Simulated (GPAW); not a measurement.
## Quasiparticle gap of SiC (P6_3mc) in GPAW

Aim: the G0W0 gap of SiC (P6_3mc) on PBE, step by step.

Main program and level: GPAW 26.7.0; PBE and many-body steps on it, plane waves.

**Experimental background.**

- Gap 3.26 eV: band gap at cryogenic temperature; bulk crystal (literature value) (quoted in “Silicon carbide diodes for neutron detection”, 2020, arxiv:2009.14696).

- Gap 3.2 eV: experimental band gap quoted from earlier work; bulk crystal (quoted in “Local vibrational modes of Si vacancy spin qubits in SiC”, 2020, arxiv:2002.00067).

- Gap 3.285 eV: band gap at low temperature, quoted from earlier experiments; bulk crystal (quoted in “Excitation properties of the divacancy in 4H-SiC”, 2018, arxiv:1804.01167).

**1. The starting structure**

Symmetry: P6_3mc, No. 186, hexagonal system. The conventional cell has a = 3.076 Å, b = 3.076 Å, c = 10.071 Å, α = 90.00°, β = 90.00°, γ = 120.00°. Si has 4 C at 1.88 to 1.89 Å nearest. Nearest to C lie 4 Si at 1.88 to 1.89 Å. C has 4 Si at 1.88 to 1.89 Å nearest. Farther neighbours are not listed.

The cell and positions are those that the Materials Project relaxed with its own functionals (PBE, PBE+U or r2SCAN), kept fixed.

**2. Ground state**

This step: GPAW 26.7.0; DFT, PBE, plane waves, PAW.

The ground-state density comes first.

File run.py:

```python
import json
import numpy as np
from gpaw.mpi import world
from ase import Atoms
from gpaw import GPAW, PW, FermiDirac

atoms = Atoms(['Si', 'Si', 'Si', 'Si', 'C', 'C', 'C', 'C'],
    cell=[[3.0756941497, 0.0000000000, 0.0000000000],
      [-1.5378470748, 2.6636292679, 0.0000000000],
      [0.0000000000, 0.0000000000, 10.0706464800]],
    scaled_positions=[[0.6666666667, 0.3333333333, 0.9378419800],
      [0.3333333333, 0.6666666667, 0.4378419800],
      [0.0000000000, 0.0000000000, 0.6878943800],
      [0.0000000000, 0.0000000000, 0.1878943800],
      [0.6666666667, 0.3333333333, 0.7498025900],
      [0.3333333333, 0.6666666667, 0.2498025900],
      [0.0000000000, 0.0000000000, 0.5004600500],
      [0.0000000000, 0.0000000000, 0.0004600500]],
    pbc=(True, True, True))
calc = GPAW(mode=PW(600),
    xc='PBE',
    kpts={'size': (9, 9, 4), 'gamma': True},
    occupations=FermiDirac(0.001),
    nbands=-10,
    convergence={'density': 1e-6, 'bands': -3},
    maxiter=100,
    txt='gs.txt')
atoms.calc = calc
res = {'energy': atoms.get_potential_energy()}
kpts = calc.get_ibz_k_points()
res['kpts'] = kpts
res['eigenvalues'] = [calc.get_eigenvalues(kpt=k) for k in range(len(kpts))]
res['n_electrons'] = calc.get_number_of_electrons()
calc.write('gs.gpw')

if world.rank == 0:
    with open('result.json', 'w') as f:
        json.dump(res, f, default=lambda x: x.tolist())
```

Launch:

```console
> mpirun -n 4 gpaw python run.py
```

The program printed:

```text
__  _  _
 | _ |_)|_||  |
 |__||  | ||/\| - 26.7.0

Input parameters:
  mode=PW(ecut=600.0),
  convergence={'density': 1e-06, 'bands': -3},
  kpts=MonkhorstPack(size=(9, 9, 4), gamma=True),
  maxiter=100,
  nbands=-10,
  occupations=Occupations(name='fermi-dirac', width=0.001, fixmagmom=False),
  xc=XC(name='PBE')
  [... matrices ...]
Diagonalizing LCAO Hamiltonian
Converting LCAO to pw mode

            Si

            C
       Si

         Si
       C

         C

       Si

       C

Atoms  # Å, Bohr magnetons
|   | symbol |         x |        y |        z |    initial magnetic moments |
| 0 |     Si |  1.537847 | 0.887876 | 9.444675 | ( 0.0000,  0.0000,  0.0000) |
| 1 |     Si | -0.000000 | 1.775753 | 4.409352 | ( 0.0000,  0.0000,  0.0000) |
| 2 |     Si |  0.000000 | 0.000000 | 6.927541 | ( 0.0000,  0.0000,  0.0000) |
| 3 |     Si |  0.000000 | 0.000000 | 1.892218 | ( 0.0000,  0.0000,  0.0000) |
| 4 |      C |  1.537847 | 0.887876 | 7.550997 | ( 0.0000,  0.0000,  0.0000) |
| 5 |      C | -0.000000 | 1.775753 | 2.515674 | ( 0.0000,  0.0000,  0.0000) |
| 6 |      C |  0.000000 | 0.000000 | 5.039956 | ( 0.0000,  0.0000,  0.0000) |
| 7 |      C |  0.000000 | 0.000000 | 0.004633 | ( 0.0000,  0.0000,  0.0000) |

Unit cell  # Å
| periodic |         x |        y |         z |   lengths |     angles |
|      yes |  3.075694 | 0.000000 |  0.000000 |  3.075694 |  90.000000 |
|      yes | -1.537847 | 2.663629 |  0.000000 |  3.075694 |  90.000000 |
|      yes |  0.000000 | 0.000000 | 10.070646 | 10.070646 | 120.000000 |

Number of symmetries: 6
Symmetry operations  # r_c * U_cc + t_c -> r_c
|   | kind |            matrix            |
| 0 |  σ   |  1, 1, 0,  0,-1, 0,  0, 0, 1 |
| 1 |  E   |  1, 0, 0,  0, 1, 0,  0, 0, 1 |
| 2 |  C3  |  0, 1, 0, -1,-1, 0,  0, 0, 1 |
| 3 |  σ   |  0,-1, 0, -1, 0, 0,  0, 0, 1 |
| 4 |  σ   | -1, 0, 0,  1, 1, 0,  0, 0, 1 |
| 5 |  C3  | -1,-1, 0,  1, 0, 0,  0, 0, 1 |

BZ-sampling:
  Number of BZ points: 324
  Number of IBZ points: 43

  Monkhorst-Pack size: [9, 9, 4]
  Monkhorst-Pack shift: [0.0, 0.0, 0.125]

K-points  # in reciprocal-cell coordinates
|     |                                coordinates |     weight |
|   0 | (  0.00000000,   0.00000000,   0.00000000) | 0.00308642 |
|   1 | (  0.00000000,   0.00000000,   0.25000000) | 0.00617284 |
|   2 | (  0.00000000,   0.00000000,   0.50000000) | 0.00308642 |
|   3 | (  0.11111111,   0.00000000,  -0.25000000) | 0.01851852 |
|   4 | (  0.11111111,   0.00000000,   0.00000000) | 0.01851852 |
|   5 | (  0.11111111,   0.00000000,   0.25000000) | 0.01851852 |
|   6 | (  0.11111111,   0.00000000,   0.50000000) | 0.01851852 |
|   7 | (  0.22222222,  -0.11111111,   0.00000000) | 0.01851852 |
|   8 | (  0.22222222,  -0.11111111,   0.25000000) | 0.03703704 |
|   9 | (  0.22222222,  -0.11111111,   0.50000000) | 0.01851852 |
| ... |                                            |            |
|  42 | (  0.44444444,   0.44444444,   0.50000000) | 0.01851852 |

Plane wave coefficients: 2790
Cutoff: 600.0 eV

Spin-components: 1 (collinear spins)
Bands:           26
Projectors:      40
Spin-degeneracy: 2
Datatype:        complex128

  Storage: CPU
  Wave functions: 49_460_320 bytes (12_365_080 per core)
  Projectors: 51_362_640 bytes (12_840_660 per core)
  [... matrices ...]
Parallelization:
  kpt:    4
  domain: 1
  band:   1

Density:
  Valence electrons: 32.0
  Components: 1
  Grid points: [18 18 60]
  Charge: 0.0  # |e|

Potential:
  Grid points: [18 18 60]

species:
  Si:
    name:    Silicon
    Z:       14.0
    valence: 4
    core:    10
    charge:  0.0  # [|e|]
    compensation charges:
      type: gauss
      rc: 0.33  # [Å]
      lmax: 2
    cutoffs:
      filter: 1.86  # [Å]
      core: 2.06  # [Å]
    projectors
    | kind |    occ | energy [eV] | rcut [Å] |
    |   3s |  2.000 |     -10.812 |    1.058 |
    |   3p |  2.000 |      -4.081 |    1.058 |
    |    s |        |      16.399 |    1.058 |
    |    p |        |      23.130 |    1.058 |
    |    d |        |       0.000 |    1.058 |

    Using partial waves for Si as LCAO basis

  C:
    name:    Carbon
    Z:       6.0
    valence: 4
    core:    2
    charge:  0.0  # [|e|]
    compensation charges:
      type: gauss
      rc: 0.20  # [Å]
      lmax: 2
    cutoffs:
      filter: 1.14  # [Å]
      core: 1.14  # [Å]
    projectors
    | kind |    occ | energy [eV] | rcut [Å] |
    |   2s |  2.000 |     -13.751 |    0.635 |
    |   2p |  2.000 |      -5.284 |    0.635 |
    |    s |        |      13.461 |    0.635 |
    |    p |        |      21.927 |    0.635 |
    |    d |        |       0.000 |    0.635 |

    Using partial waves for C as LCAO basis

Reference energy: -35655.889463  # eV

eigensolver:
  PPCG
  Converge bands: -3
  niter=2

density mixing:
  MSR1-Mixer
  Pratt-step length: 0.05
  Maximum mixing coefficient: 0.75
  Old densities: 10
  SVD Regularization: 0.005
  Good broyden scale: 1.0
  Trust region scale: 1.0
  Backstep threshold: 4.0
  History deletion threshold: 6.0
  Fourier metric: weight=20.0, sigma=0.015

occupation numbers:
  Fermi-Dirac:
    width: 0.0010  # eV

poisson solver:
  ecut: 4800.0  # eV

xc functional:
  name: PBE with 2 nearest neighbor stencil

Initialization done in: 1.814 s

convergence criteria:
- Maximum integral of absolute [dens]ity change: 1e-06 electrons / valence electron
- Maximum [total energy] change in last 3 cyles: 0.0005 eV / valence electron
- Maximum integral of absolute [eigenst]ate change: 4e-08 eV^2 / valence electron
maximum number of iterations: 100

SCF iterations
|iter     |     time |      energy | eigst |  dens |
|iter:   1|  |  -66.372794 | +0.73 |       |
|iter:   2|  |  -64.876545 | -0.35 | -0.56 |
|iter:   3|  |  -59.843813 | -0.25 | -0.61 |
|iter:   4|  |  -59.869426 | -1.74 | -1.32 |
|iter:   5|  |  -59.882573 | -2.47 | -1.68 |
|iter:   6|  |  -59.882847c| -2.90 | -2.64 |
|iter:   7|  |  -59.882817c| -3.55 | -3.05 |
|iter:   8|  |  -59.882819c| -4.20 | -3.64 |
|iter:   9|  |  -59.882819c| -4.67 | -4.26 |
|iter:  10|  |  -59.882819c| -5.09 | -4.65 |
|iter:  11|  |  -59.882819c| -5.59 | -5.52 |
|iter:  12|  |  -59.882819c| -5.89 | -5.99 |
|iter:  13|  |  -59.882819c| -6.28 | -6.63c|
|iter:  14|  |  -59.882819c| -6.48 | -7.35c|
|iter:  15|  |  -59.882819c| -7.03 | -7.66c|
|iter:  16|  |  -59.882819c| -7.52c| -8.19c|

Converged in 16 steps
SCF loop duration: 24.216 s (1.514 s/step)
Energy contributions relative to reference atoms: (reference = -35655.889463)
  [... matrices ...]
Energy contributions:
  Kinetic:          66.156269
  Coulomb:         -55.554642
  Zero:             -0.073551
  External:          0.000000
  Xc:              -70.410894
  Entropy:          -0.000000
  Spinorbit:         0.000000
  ----------------------------
  Free energy:     -59.882819
  Extrapolated:    -59.882819

dipole moment: (-12.723824, -22.038310, -11.668170)  # |e|*Ang

Fermi level: 9.826
Eigenvalues  # (at kpt = [0.000, 0.000, 0.000])
| band index |      eig [eV] | occ [0-2] |
|          0 |        -7.163 |     2.000 |
|        ... |               |           |
|          8 |         7.164 |     2.000 |
|          9 |         7.626 |     2.000 |
|         10 |         7.626 |     2.000 |
|         11 |         7.769 |     2.000 |
|         12 |         7.769 |     2.000 |
|         13 |         8.301 |     2.000 |
|         14 |         8.354 |     2.000 |
|         15 |         8.354 |     2.000 |
|         16 |        13.470 |     0.000 |
[...]
|         20 |        15.337 |     0.000 |
|         21 |        15.337 |     0.000 |
|         22 |        15.357 |     0.000 |
|         23 |        15.357 |     0.000 |
|        ... |               |           |
|         25 |        17.319 |     0.000 |

Gap: 2.333 eV
Transition (v -> c):
  (s=0, k=0, n=15, [0.00, 0.00, 0.00]) -> (s=0, k=33, n=16, [0.44, 0.00, 0.00])
Direct/indirect transitions are different
Direct gap: 3.425 eV
Transition at: (s=0, k=33, n=15, [0.44, 0.00, 0.00])
# Writing to gs.gpw (mode='')
  [... matrices ...]
```

Wall time 28 s (4 MPI ranks of Arm Neoverse V1, shared host); peak memory 0.79 GiB; 1.9 min of CPU time.

Numbers from this step:

| Item | Value |
| --- | --- |
| total energy | -59.8828 eV |
| gap | 2.333 eV |
| k of the valence top | 0, 0, 0 |
| k of the conduction bottom | 0.4444, 0, 0 |
| least direct gap | 3.425 eV |

The gap is indirect, with the least direct gap 1.09 eV higher.

**3. Bands along the symmetry lines**

The cheap functional maps the bands first; the places of the edges decide which points the dearer methods must see.

File run.py:

```python
import json
import numpy as np
from gpaw.mpi import world
from gpaw import GPAW

path = [[0.000000, 0.000000, 0.000000],
    [0.062500, 0.000000, 0.000000],
    [0.125000, 0.000000, 0.000000],
    [0.187500, 0.000000, 0.000000],
    [0.250000, 0.000000, 0.000000],
    [0.312500, 0.000000, 0.000000],
    [0.375000, 0.000000, 0.000000],
    [0.437500, 0.000000, 0.000000],
    [0.500000, 0.000000, 0.000000],
    [0.479167, 0.041667, 0.000000],
    [0.458333, 0.083333, 0.000000],
    [0.437500, 0.125000, 0.000000],
    [0.416667, 0.166667, 0.000000],
    [0.395833, 0.208333, 0.000000],
    [0.375000, 0.250000, 0.000000],
    [0.354167, 0.291667, 0.000000],
    [0.333333, 0.333333, 0.000000],
    [0.291667, 0.291667, 0.000000],
    [0.250000, 0.250000, 0.000000],
    [0.208333, 0.208333, 0.000000],
    [0.166667, 0.166667, 0.000000],
    [0.125000, 0.125000, 0.000000],
    [0.083333, 0.083333, 0.000000],
    [0.041667, 0.041667, 0.000000],
    [0.000000, 0.000000, 0.000000],
    [0.000000, 0.000000, 0.062500],
    [0.000000, 0.000000, 0.125000],
    [0.000000, 0.000000, 0.187500],
    [0.000000, 0.000000, 0.250000],
    [0.000000, 0.000000, 0.312500],
    [0.000000, 0.000000, 0.375000],
    [0.000000, 0.000000, 0.437500],
    [0.000000, 0.000000, 0.500000],
    [0.062500, 0.000000, 0.500000],
    [0.125000, 0.000000, 0.500000],
    [0.187500, 0.000000, 0.500000],
    [0.250000, 0.000000, 0.500000],
    [0.312500, 0.000000, 0.500000],
    [0.375000, 0.000000, 0.500000],
    [0.437500, 0.000000, 0.500000],
    [0.500000, 0.000000, 0.500000],
    [0.479167, 0.041667, 0.500000],
    [0.458333, 0.083333, 0.500000],
    [0.437500, 0.125000, 0.500000],
    [0.416667, 0.166667, 0.500000],
    [0.395833, 0.208333, 0.500000],
    [0.375000, 0.250000, 0.500000],
    [0.354167, 0.291667, 0.500000],
    [0.333333, 0.333333, 0.500000],
    [0.291667, 0.291667, 0.500000],
    [0.250000, 0.250000, 0.500000],
    [0.208333, 0.208333, 0.500000],
    [0.166667, 0.166667, 0.500000],
    [0.125000, 0.125000, 0.500000],
    [0.083333, 0.083333, 0.500000],
    [0.041667, 0.041667, 0.500000],
    [0.000000, 0.000000, 0.500000],
    [0.500000, 0.000000, 0.500000],
    [0.500000, 0.000000, 0.437500],
    [0.500000, 0.000000, 0.375000],
    [0.500000, 0.000000, 0.312500],
    [0.500000, 0.000000, 0.250000],
    [0.500000, 0.000000, 0.187500],
    [0.500000, 0.000000, 0.125000],
    [0.500000, 0.000000, 0.062500],
    [0.500000, 0.000000, 0.000000],
    [0.333333, 0.333333, 0.500000],
    [0.333333, 0.333333, 0.437500],
    [0.333333, 0.333333, 0.375000],
    [0.333333, 0.333333, 0.312500],
    [0.333333, 0.333333, 0.250000],
    [0.333333, 0.333333, 0.187500],
    [0.333333, 0.333333, 0.125000],
    [0.333333, 0.333333, 0.062500],
    [0.333333, 0.333333, 0.000000]]
calc = GPAW('gs.gpw').fixed_density(kpts=path,
    symmetry='off',
    nbands=26,
    convergence={'bands': 22},
    txt='bands.txt')
res = {}
kpts = calc.get_ibz_k_points()
res['kpts'] = kpts
res['eigenvalues'] = [calc.get_eigenvalues(kpt=k) for k in range(len(kpts))]
res['n_electrons'] = calc.get_number_of_electrons()

if world.rank == 0:
    with open('result.json', 'w') as f:
        json.dump(res, f, default=lambda x: x.tolist())
```

Launch:

```console
> mpirun -n 4 gpaw python run.py
```

The program printed:

```text
Diagonalizing LCAO Hamiltonian
Converting LCAO to pw mode
convergence criteria:
- Maximum integral of absolute [eigenst]ate change: 4e-08 eV^2 / valence electron
maximum number of iterations: 100

SCF iterations
|iter     |     time |      energy | eigst |  dens |
|iter:   1|  |             | +0.80 |       |
|iter:   2|  |             | -0.51 |       |
|iter:   3|  |             | -1.43 |       |
[...]
|iter:  20|  |             | -7.22 |       |
|iter:  21|  |             | -7.39 |       |
|iter:  22|  |             | -7.64c|       |
SCF steps: 22
  __  _  _
 | _ |_)|_||  |
 |__||  | ||/\| - 26.7.0

Input parameters:
  mode=PW(ecut=600.0),
  convergence={'bands': 22},
  gpts=array([18, 18, 60]),
  kpts=KPoints(kpts=array([[0.      , 0.      , 0.      ],
         [0.0625  , 0.      , 0.      ],
         [0.125   , 0.      , 0.      ],
         [0.1875  , 0.      , 0.      ],
[...]
[0.479167, 0.041667, 0.      ],
         [0.458333, 0.083333, 0.      ],
[...]
[0.416667, 0.166667, 0.      ],
[...]
[0.5     , 0.      , 0.0625  ],
         [0.5     , 0.      , 0.      ],
[...]
[0.333333, 0.333333, 0.125   ],
         [0.333333, 0.333333, 0.0625  ],
         [0.333333, 0.333333, 0.      ]])),
  maxiter=100,
  nbands=26,
  occupations=Occupations(name='fermi-dirac', width=0.001, fixmagmom=False),
  parallel={},
  symmetry=Symmetry(point_group=False, time_reversal=False),
  xc=XC(name='PBE')
  [... matrices ...]
timing:  # [seconds]
  Total: 0.030  # ━━━━━━━━━━━━━━━━━━━━━━━━━━━━━━━━━━━━━━━━━━━━━━━━━━━━━━━━━━━
```

It took 52 s on 4 MPI ranks; peak memory 0.91 GiB; 3.4 min of CPU time.

Numbers from this step:

```
gap                        : 2.219 eV
k of the valence top       : 0, 0, 0
k of the conduction bottom : 0.5, 0, 0
least direct gap           : 3.344 eV
```

The gap is 2.219 eV, −0.114 eV from the run before at this level.

Electronic bands along the path, in eV, zero at the top of the highest filled band:

```csv
point,band 13,band 14,band 15,band 16,band 17,band 18,band 19,band 20
Γ,-0.58,-0.05,0.00,0.00,5.12,5.70,6.34,6.35
halfway,-1.67,-1.63,-0.84,-0.55,3.79,4.30,5.08,6.13
M,-2.37,-2.23,-1.58,-1.12,2.22,2.35,4.23,4.75
halfway,-3.21,-2.57,-1.93,-1.85,3.14,3.98,4.72,6.09
K,-4.00,-2.88,-2.88,-1.67,3.97,3.97,5.19,5.59
halfway,-2.51,-2.08,-1.56,-0.93,4.70,4.92,5.29,6.34
Γ,-0.58,-0.05,0.00,0.00,5.12,5.70,6.34,6.35
halfway,-0.41,-0.41,-0.06,-0.06,5.17,5.55,6.53,6.61
A,-0.21,-0.21,-0.21,-0.21,5.33,5.33,6.80,6.80
halfway,-1.28,-1.28,-0.92,-0.92,3.96,3.96,5.57,5.57
L,-2.51,-2.51,-1.56,-1.56,2.64,2.64,4.21,4.21
halfway,-3.23,-3.23,-2.05,-2.05,3.52,3.52,5.50,5.50
H,-2.76,-2.76,-2.46,-2.46,3.23,3.23,6.69,6.69
halfway,-2.15,-2.15,-1.04,-1.04,4.95,4.95,5.53,5.53
A,-0.21,-0.21,-0.21,-0.21,5.33,5.33,6.80,6.80
jump to L,-2.51,-2.51,-1.56,-1.56,2.64,2.64,4.21,4.21
halfway,-2.49,-1.97,-1.89,-1.24,2.46,2.46,4.02,4.78
M,-2.37,-2.23,-1.58,-1.12,2.22,2.35,4.23,4.75
jump to H,-2.76,-2.76,-2.46,-2.46,3.23,3.23,6.69,6.69
halfway,-3.58,-2.65,-2.65,-2.00,3.54,3.54,5.62,6.19
K,-4.00,-2.88,-2.88,-1.67,3.97,3.97,5.19,5.59
```

**4. Empty states on the mesh, 3×3×2 mesh, 287 bands**

The sums over transitions need many empty states on a uniform mesh; this step solves for them.

File run.py:

```python
import json
import numpy as np
from gpaw.mpi import world
from gpaw import GPAW

calc = GPAW('gs.gpw').fixed_density(kpts={'size': (3, 3, 2), 'gamma': True},
    parallel={'domain': 1, 'band': 1},
    txt='nscf.txt')
calc.diagonalize_full_hamiltonian(nbands=287)
calc.write('full.gpw', mode='all')
res = {}
kpts = calc.get_ibz_k_points()
res['kpts'] = kpts
res['eigenvalues'] = [calc.get_eigenvalues(kpt=k) for k in range(len(kpts))]
res['n_electrons'] = calc.get_number_of_electrons()

if world.rank == 0:
    with open('result.json', 'w') as f:
        json.dump(res, f, default=lambda x: x.tolist())
```

Launch:

```console
> mpirun -n 4 gpaw python run.py
```

The program printed:

```text
Diagonalizing LCAO Hamiltonian
Converting LCAO to pw mode
convergence criteria:
- Maximum integral of absolute [eigenst]ate change: 4e-08 eV^2 / valence electron
maximum number of iterations: 100

SCF iterations
|iter     |     time |      energy | eigst |  dens |
|iter:   1|  |             | +0.88 |       |
|iter:   2|  |             | -0.38 |       |
|iter:   3|  |             | -1.18 |       |
[...]
|iter:  21|  |             | -7.02 |       |
|iter:  22|  |             | -7.22 |       |
|iter:  23|  |             | -7.41c|       |
SCF steps: 23
  __  _  _
 | _ |_)|_||  |
 |__||  | ||/\| - 26.7.0

Input parameters:
  mode=PW(ecut=600.0),
  convergence={'density': 1e-06, 'bands': -3},
  gpts=array([18, 18, 60]),
  kpts=MonkhorstPack(size=(3, 3, 2), gamma=True),
  maxiter=100,
  nbands=26,
  occupations=Occupations(name='fermi-dirac', width=0.001, fixmagmom=False),
  parallel={'domain': 1, 'band': 1},
  xc=XC(name='PBE')
Matrix size: 2765x2765
# Writing to full.gpw (mode='all')
  [... matrices ...]

timing:  # [seconds]
  Total: 41.059  # ━━━━━━━━━━━━━━━━━━━━━━━━━━━━━━━━━━━━━━━━━━━━━━━━━━━━━━━━━━
```

Run time: 50 s. Hardware: 4 MPI ranks; peak memory 2.6 GiB.

Numbers from this step:

```yaml
gap: 3.003 eV
k_of_the_valence_top: 0, 0, 0
k_of_the_conduction_bottom: 0.3333, 0, 0
least_direct_gap: 3.848 eV
k_points_computed: 6
lowest_point_of_the_top_converged_band_above_the_valence_top: 115.3744 eV
```

On this mesh the gap is 3.003 eV. The earlier step found 2.333 eV, so this mesh misses an edge.

[end of part 1 of 2]

[Paths, hosts, dates, memory and timing lines, banners, echoed tables and standing remarks are left out of the program output.]

[Logs are printed without paths, hosts, clocks, repeated set-up lines and the standing remarks that a program may print on its own settings, such as how far it seeks lower states.]

[Runs of the session that timed out or met a known fault of the program may be left out.]

[Hosts, paths, dates, database ids (printed as entryN), source tags and the programs' standing remarks are cut or masked in the printed files.]
